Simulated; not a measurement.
# CdS (Hawleyite): convergence and level of theory in optics

Settings are changed, step by step, from a base run on CdS (Hawleyite).

Main program and level: unnamed code; DFT, PBE, plane-wave PAW, default files, scalar-relativistic, independent-particle optical response without local fields.

In doubt: masses and optical values from hybrid runs of this build are listed as unsure, which bears on optical spectra.

**1. The structure**

It takes space group F-43m (No. 216, cubic). Conventional cell: a = 5.833 Å, b = 5.833 Å, c = 5.833 Å, α = 90.00°, β = 90.00°, γ = 90.00°. Nearest to Cd lie 4 S at 2.53 Å. Nearest to S lie 4 Cd at 2.53 Å. Farther neighbours and most contacts between anions are not listed.

**2. Spectrum**

With the density converged, the vertical transitions are summed over the zone.

File input.yaml:

```yaml
crystal:
  lattice:
    - [0.0, 2.9165, 2.9165]
    - [2.9165, 0.0, 2.9165]
    - [2.9165, 2.9165, 0.0]
  atoms:
    - { symbol: Cd, position: [0.0, 0.0, 0.0] }
    - { symbol: S, position: [0.75, 0.75, 0.75] }
kpoints:
  mp_grid: { grid: [7, 7, 7] }
scf:
  occupations: { method: fixed }
hamiltonian:
  xc: pbe
  pseudopotentials: { kind: paw }
output:
  optics:
    e_range: [0, 20]
    de: 0.05
    sigma: 0.15
    nscf_kmesh: { grid: [8, 8, 8] }
    bands: { spectra_wanted_up_to: 20 }
```

Run with:

```
$ dft run input.yaml --threads 4 --pin off --max-ram 8192MiB --backend cpu --events-out ev --progress --plain --runs-dir out
```

Numbers of over 12 decimals in the logs are rounded to 6 here.

Log:

```text
[...]
Crystal: 2 atoms, lattice volume = 49.615 Å³
Basis set: ecut = 420 eV, 941 PW (Γ)
Bands: 17, of which v1, the nominal top of the filled ones, is band 13 counted from 1 (12 counted from 0)
[...]
Space group: F-43m (ITA 216), of the structure as read, at distance tolerance 3.7e-5 Å
k-points: 20 of 343 (time reversal used)
[...]
preconditioner: auto → none  [insulator: Δε(μ)=1.140 eV  Ē_g=12.373 eV  n_scr=14 (ndim 8)  ℏωp=22.4 eV  f_vac=0.128  ε∞_Penn≈4.3]
[...]
SCF 1 converged in 8 iterations: F = -9157.807305 eV  dr2 = 3.30e-13
[...]
SCF converged after 8 iterations
Free energy (F): -9157.807305 eV
[...]
Fermi energy:    6.910637 eV
[...]
(head of the table of spectra)
# eps_inf(xx yy zz) = 6.511617 6.511617 6.511617
# eps_inf_bands = all
# eps_inf_summed_bands(xx yy zz) = 6.424709 6.424709 6.424709
# eps_inf_completed(xx yy zz) = 6.511617 6.511617 6.511617
# k_sum = mesh_cells
# eps2_relative_error = 0.0012
# eps_inf_relative_error = 0.0037
# f_sum_n_eff(xx yy zz) = 13.413917 13.413917 13.413917 of n_electrons = 26.000000
# f_sum_n_eff_momentum_only(xx yy zz) = 11.344978 11.344978 11.344978
# n_bands = 38
# n_bands_set_by = photon_energy
# valid_up_to_ev = 31.735012
# evaluated_top_ev = 137.350000
# all_electron_strengths = true
# band_completion = completed
# lanczos_steps = 7
# wanted_up_to_ev = 20.000000
# change_inside_cells = 0.0005 (estimated)
```

The job ended after 3.9 s (4 threads of Intel Xeon 6975P-C (Granite Rapids), shared host; peak memory 0.79 GiB; 14 s of CPU time).

This step gave:

```
electronic dielectric constant ε∞, mean over x, y and z (by symmetry where fewer were run)                                                          : 6.512
absorption onset, first axis (α over 10⁴ cm⁻¹, or the direct gap if that lies higher)                                                               : 1.183 eV
main peak of Im epsilon, first axis                                                                                                                 : 5.729 eV
photocurrent from vertical transitions in a film 500 nm thick on a perfect mirror (two passes), AM1.5G, no front reflection, all carriers collected : 40.04 mA/cm²
least direct gap on the mesh                                                                                                                        : 1.145 eV
bands summed                                                                                                                                        : 38
spectra valid up to                                                                                                                                 : 31.74 eV
program's estimate of the k-sum error in Im epsilon                                                                                                 : 0.12 %
electrons in the f-sum                                                                                                                              : 13.41
```

The Im ε, any direction has structure finer than the step of the table below, so its rows give means over 0.5 eV, whole bins alone (the curve runs from 0 to 20 eV). Peaks (eV: height): 3.90: 5.61, 5.75: 9.82, 7.00: 8.40.

Im ε, any direction against photon energy; means over each step:

photon energy (eV), Im ε, any direction and a bar:
```
      0.5       0.00 
      1.0       0.16 #
      1.5       1.17 ####
      2.0       1.57 #####
      2.5       1.83 ######
      3.0       2.25 ########
      3.5       3.51 ############
      4.0       5.33 ##################
      4.5       4.55 ################
      5.0       4.38 ###############
      5.5       7.61 ##########################
      6.0       8.78 ##############################
      6.5       6.86 #######################
      7.0       7.57 ##########################
      7.5       7.67 ##########################
      8.0       6.43 ######################
      8.5       3.70 #############
      9.0       2.53 #########
      9.5       1.98 #######
     10.0       1.61 ######
     10.5       1.67 ######
     11.0       1.66 ######
     11.5       1.75 ######
     12.0       1.23 ####
     12.5       1.18 ####
     13.0       0.91 ###
     13.5       0.80 ###
     14.0       1.02 ###
     14.5       1.09 ####
     15.0       0.71 ##
     15.5       0.62 ##
     16.0       0.64 ##
     16.5       0.53 ##
     17.0       0.52 ##
     17.5       0.56 ##
     18.0       0.38 #
     18.5       0.32 #
     19.0       0.47 ##
     19.5       0.65 ##
```

**3. Base functional on a coarse mesh, 7×7×7**

To tell the functional's effect from that of the sum over k, the base functional is repeated as a sum at the points of a coarse mesh.

input.yaml, the sections that differ from step 2:

```yaml
kpoints:
  mp_grid: { grid: [5, 5, 5] }
scf:
  occupations: { method: fixed }
  n_extra_bands: 12
output:
  optics:
    e_range: [0, 12]
    de: 0.05
    sigma: 0.2
    nscf_kmesh: { grid: [7, 7, 7] }
    kdotp_interpolation: "off"
    bands: scf
# crystal, hamiltonian: as in step 2
```

Log:

```text
[...]
Crystal: 2 atoms, lattice volume = 49.615 Å³
Basis set: ecut = 420 eV, 941 PW (Γ)
Bands: 25, of which v1, the nominal top of the filled ones, is band 13 counted from 1 (12 counted from 0)
[...]
k-points: 10 of 125 (time reversal used)
[...]
SCF 1 converged in 8 iterations: F = -9157.799686 eV  dr2 = 9.25e-13
[...]
SCF converged after 8 iterations
Free energy (F): -9157.799686 eV
[...]
Fermi energy:    6.917027 eV
[...]
(head of the table of spectra)
# eps_inf(xx yy zz) = 6.986034 6.986034 6.986034
# eps_inf_bands = summed_by_request
# eps_inf_summed_bands(xx yy zz) = 6.986034 6.986034 6.986034
# k_sum = mesh_points (output.optics.kdotp_interpolation: off)
# eps_inf_relative_error = 0.1390
# f_sum_n_eff(xx yy zz) = 9.794851 9.794851 9.794851 of n_electrons = 26.000000
# f_sum_n_eff_momentum_only(xx yy zz) = 9.303318 9.303318 9.303318
# n_bands = 25
# valid_up_to_ev = 17.562396
# evaluated_top_ev = 125.000000
# all_electron_strengths = true
```

Wall time 0.92 s (4 threads); peak memory 0.44 GiB.

Read-outs, printed or worked out from the files:

| Property | Result |
| --- | --- |
| electronic dielectric constant ε∞, mean over x, y and z (by symmetry where fewer were run) | 6.986 |
| least direct gap on the mesh | 1.142 eV |
| bands summed | 25 |
| spectra valid up to | 17.56 eV |
| electrons in the f-sum | 9.795 |

The sum runs over mesh points 0.27 Å⁻¹ apart with no interpolation, so peaks are partly noise of the mesh and static values carry its error.

The runs together. Table of Im ε by photon energy; read off at these points:

```
photon energy (eV)  base run  base functional on a coarse mesh, 7×7×7
              0.50         0                                   1.5e-4
              1.00    0.0423                                     2.64
              1.50      1.22                                    0.177
              2.00      1.57                                    0.741
              2.50      1.83                                     1.56
              3.00      2.23                                     1.93
              3.50      3.31                                     3.44
              3.90      5.61                                     3.28
              4.00      5.46                                     4.09
              4.50      4.52                                     4.26
              5.00      4.29                                     3.56
              5.50      7.73                                     8.66
              5.65      9.52                                     11.0
              5.75      9.82                                     10.6
              6.00      8.61                                     6.13
              6.50      6.73                                     6.38
              7.00      8.40                                     10.8
              7.50      7.63                                     5.25
              7.65      8.24                                     6.91
              8.00      6.41                                     6.66
              8.50      3.60                                     4.19
              9.00      2.50                                     2.28
              9.50      2.02                                     1.46
             10.00      1.56                                     2.15
             10.50      1.65                                     1.34
             11.00      1.64                                     1.74
             11.50      1.82                                     1.53
             12.00      1.18                                     1.34
             12.50      1.20                                        -
             13.00     0.888                                        -
             13.50     0.784                                        -
             14.00      1.00                                        -
             14.50      1.09                                        -
             15.00     0.690                                        -
             15.50     0.624                                        -
             16.00     0.650                                        -
             16.50     0.517                                        -
             17.00     0.512                                        -
             17.50     0.567                                        -
             18.00     0.383                                        -
             18.50     0.312                                        -
             19.00     0.453                                        -
             19.50     0.665                                        -
             20.00     0.613                                        -
```

ε∞ goes from 6.51 to 6.99 and the least direct gap goes from 1.15 to 1.14 eV, in 24 % of the base run's time. The lines are 0.2 eV wide here and 0.15 eV there, which moves peaks by itself. This run lacks the estimate for the higher bands; the summed bands alone gave 6.42 in the other.

**4. Hybrid HSE06**

A hybrid functional mixes in exact exchange, which opens the gap towards quasiparticle values at a higher cost.

This step: DFT, HSE06, plane-wave PAW, default files, scalar-relativistic, independent-particle optical response without local fields.

input.yaml, as its differences from that of step 3:

```diff
@@ -14,3 +14,3 @@
 hamiltonian:
-  xc: pbe
+  xc: hse06
   pseudopotentials: { kind: paw }
@@ -22,3 +22,2 @@
     nscf_kmesh: { grid: [7, 7, 7] }
-    kdotp_interpolation: "off"
     bands: scf
```

Log:

```text
[...]
Crystal: 2 atoms, lattice volume = 49.615 Å³
Basis set: ecut = 420 eV, 941 PW (Γ)
Bands: 25, of which v1, the nominal top of the filled ones, is band 13 counted from 1 (12 counted from 0)
[...]
k-points: 10 of 125 (time reversal used)
[...]
SCF 3 converged in 7 iterations: F = -9162.181919 eV  dr2 = 2.56e-12
[...]
SCF 4 converged in 3 iterations: F = -9162.181919 eV  dr2 = 5.18e-12
[...]
Free energy (F): -9162.181919 eV
[...]
Fermi energy:    6.267362 eV
[...]
(head of the table of spectra)
# eps_inf(xx yy zz) = 4.883775 4.883775 4.883775
# eps_inf_bands = summed_by_request
# eps_inf_summed_bands(xx yy zz) = 4.883775 4.883775 4.883775
# k_sum = mesh_points (a hybrid's exchange is known at the k-points alone)
# f_sum_n_eff(xx yy zz) = 10.894095 10.894095 10.894095 of n_electrons = 26.000000
# f_sum_n_eff_momentum_only(xx yy zz) = 8.127857 8.127857 8.127857
# n_bands = 25
# valid_up_to_ev = 12.629441
# evaluated_top_ev = 132.100000
# all_electron_strengths = true
```

The job ended after 2.4 min (4 threads; peak memory 1.1 GiB).

Numbers from this step:

| Quantity | Value |
| --- | --- |
| electronic dielectric constant ε∞, mean over x, y and z (by symmetry where fewer were run) | 4.884 |
| least direct gap on the mesh | 2.167 eV |
| spectra valid up to | 12.63 eV |
| electrons in the f-sum | 10.89 |

The sum runs over mesh points 0.27 Å⁻¹ apart with no interpolation, so peaks are partly noise of the mesh and static values carry its error.

The Im ε has structure finer than the step of the table below, so its rows give means over 0.25 eV, whole bins alone (the curve runs from 0 to 12 eV). Peaks (eV: height): yardstick 2.300: 5.13, 3.300: 5.13, 4.200: 6.52, 4.650: 6.86, 5.650: 11.0, 6.950: 10.8, 7.800: 8.34; hybrid HSE06 4.450: 3.68, 5.350: 5.08, 5.900: 6.19, 6.750: 8.68, 7.400: 7.73, 8.150: 10.3, 8.900: 7.30.

The runs together. Im ε against photon energy; means over each step:

```
photon energy (eV)  yardstick  hybrid HSE06
              0.25          0             0
              0.50    0.00111             0
              0.75      0.202             0
              1.00       2.60             0
              1.25       3.05             0
              1.50      0.333        2.1e-4
              1.75     0.0222        0.0497
              2.00       1.04         0.827
              2.25       4.43          1.22
              2.50       1.87         0.171
              2.75      0.946        0.0126
              3.00       2.08         0.637
              3.25       4.43          2.96
              3.50       3.71          1.36
              3.75       3.56         0.688
              4.00       4.37          1.24
              4.25       5.66          2.32
              4.50       4.70          3.25
              4.75       5.87          2.47
              5.00       3.70          3.00
              5.25       4.07          4.41
              5.50       8.43          3.75
              5.75       10.2          4.54
              6.00       6.64          4.86
              6.25       7.16          3.48
              6.50       6.66          5.39
              6.75       8.44          8.15
              7.00       10.2          6.48
              7.25       6.42          7.20
              7.50       5.46          6.69
              7.75       7.78          5.30
              8.00       6.76          8.64
              8.25       5.73          9.02
              8.50       4.25          5.57
              8.75       2.83          5.97
              9.00       2.24          6.91
              9.25       1.35          5.56
              9.50       1.48          5.71
              9.75       2.20          4.09
             10.00       2.13          2.82
             10.25       1.43          2.33
             10.50       1.41          1.54
             10.75       2.10          1.34
             11.00       1.78          1.74
             11.25       1.57          2.35
             11.50       1.54          1.43
             11.75       1.61          1.08
```

Against “base functional on a coarse mesh, 7×7×7”: ε∞ goes from 6.99 to 4.88 and the least direct gap goes from 1.14 to 2.17 eV, at 154 times that run's time.

**5. Functional LDA**

The cell stays as it is, so only the potential changes with the functional.

This step: DFT, LDA, plane-wave PAW, default files, scalar-relativistic, independent-particle optical response without local fields.

File input.yaml:

```yaml
crystal:
  lattice:
    - [0.0, 2.9165, 2.9165]
    - [2.9165, 0.0, 2.9165]
    - [2.9165, 2.9165, 0.0]
  atoms:
    - { symbol: Cd, position: [0.0, 0.0, 0.0] }
    - { symbol: S, position: [0.75, 0.75, 0.75] }
kpoints:
  mp_grid: { grid: [7, 7, 7] }
scf:
  occupations: { method: fixed }
hamiltonian:
  xc: lda
  pseudopotentials: { kind: paw }
output:
  optics:
    e_range: [0, 20]
    de: 0.05
    sigma: 0.15
    nscf_kmesh: { grid: [8, 8, 8] }
    bands: { spectra_wanted_up_to: 20 }
```

Log:

```text
[...]
Crystal: 2 atoms, lattice volume = 49.615 Å³
Basis set: ecut = 420 eV, 941 PW (Γ)
Bands: 17, of which v1, the nominal top of the filled ones, is band 13 counted from 1 (12 counted from 0)
[...]
k-points: 20 of 343 (time reversal used)
[...]
SCF 1 converged in 8 iterations: F = -8988.628715 eV  dr2 = 2.91e-12
[...]
SCF converged after 8 iterations
Free energy (F): -8988.628715 eV
[...]
Fermi energy:    6.628964 eV
[...]
(head of the table of spectra)
# eps_inf(xx yy zz) = 7.204203 7.204203 7.204203
# eps_inf_bands = all
# eps_inf_summed_bands(xx yy zz) = 7.117055 7.117055 7.117055
# eps_inf_completed(xx yy zz) = 7.204203 7.204203 7.204203
# k_sum = mesh_cells
# eps2_relative_error = 0.0012
# eps_inf_relative_error = 0.0037
# f_sum_n_eff(xx yy zz) = 13.442233 13.442233 13.442233 of n_electrons = 26.000000
# f_sum_n_eff_momentum_only(xx yy zz) = 11.409052 11.409052 11.409052
# n_bands = 38
# n_bands_set_by = photon_energy
# valid_up_to_ev = 31.521573
# evaluated_top_ev = 136.950000
# all_electron_strengths = true
# band_completion = completed
# lanczos_steps = 7
# wanted_up_to_ev = 20.000000
# change_inside_cells = 0.0005 (estimated)
```

It took 4 s on 4 threads; peak memory 0.78 GiB.

Read-outs, printed or worked out from the files:

* electronic dielectric constant ε∞, mean over x, y and z (by symmetry where fewer were run): 7.204
* absorption onset, first axis (α over 10⁴ cm⁻¹, or the direct gap if that lies higher): 0.9170 eV
* main peak of Im epsilon, first axis: 5.538 eV
* photocurrent from vertical transitions in a film 500 nm thick on a perfect mirror (two passes), AM1.5G, no front reflection, all carriers collected: 49.94 mA/cm²
* least direct gap on the mesh: 0.8634 eV
* bands summed: 38
* spectra valid up to: 31.52 eV
* electrons in the f-sum: 13.44

The Im ε has structure finer than the step of the table below, so its rows give means over 0.5 eV, whole bins alone (the curve runs from 0 to 20 eV). Peaks (eV: height): base run 3.90: 5.61, 5.75: 9.82, 7.00: 8.40; functional LDA 3.65: 6.01, 5.55: 10.2, 6.85: 8.61.

The runs together. Table of Im ε by photon energy; means over each step:

```
photon energy (eV)  base run  functional LDA
               0.5         0         0.00992
               1.0     0.157           0.864
               1.5      1.17            1.64
               2.0      1.57            1.89
               2.5      1.83            2.20
               3.0      2.25            2.85
               3.5      3.51            5.08
               4.0      5.33            5.28
               4.5      4.55            4.54
               5.0      4.38            5.19
               5.5      7.61            9.36
               6.0      8.78            8.44
               6.5      6.86            6.75
               7.0      7.57            7.81
               7.5      7.67            7.74
               8.0      6.43            5.57
               8.5      3.70            3.18
               9.0      2.53            2.32
               9.5      1.98            1.80
              10.0      1.61            1.66
              10.5      1.67            1.63
              11.0      1.66            1.69
              11.5      1.75            1.59
              12.0      1.23            1.17
              12.5      1.18            1.08
              13.0     0.911           0.884
              13.5     0.799           0.784
              14.0      1.02            1.18
              14.5      1.09           0.965
              15.0     0.714           0.657
              15.5     0.622           0.621
              16.0     0.638           0.607
              16.5     0.531           0.517
              17.0     0.515           0.543
              17.5     0.558           0.529
              18.0     0.385           0.352
              18.5     0.323           0.338
              19.0     0.466           0.491
              19.5     0.648           0.654
```

ε∞ goes from 6.51 to 7.20, the least direct gap goes from 1.15 to 0.863 eV, the onset goes from 1.18 to 0.917 eV and the main peak goes from 5.73 to 5.54 eV, at about the same cost.

(Part 1 of 2 ends here.)

[Logs are printed without paths, hosts, clocks, repeated set-up lines and the standing remarks that a program may print on its own settings, such as how far it seeks lower states.]

[Hosts, paths, dates, database ids (printed as entryN), source tags and the programs' standing remarks are cut or masked in the printed files.]
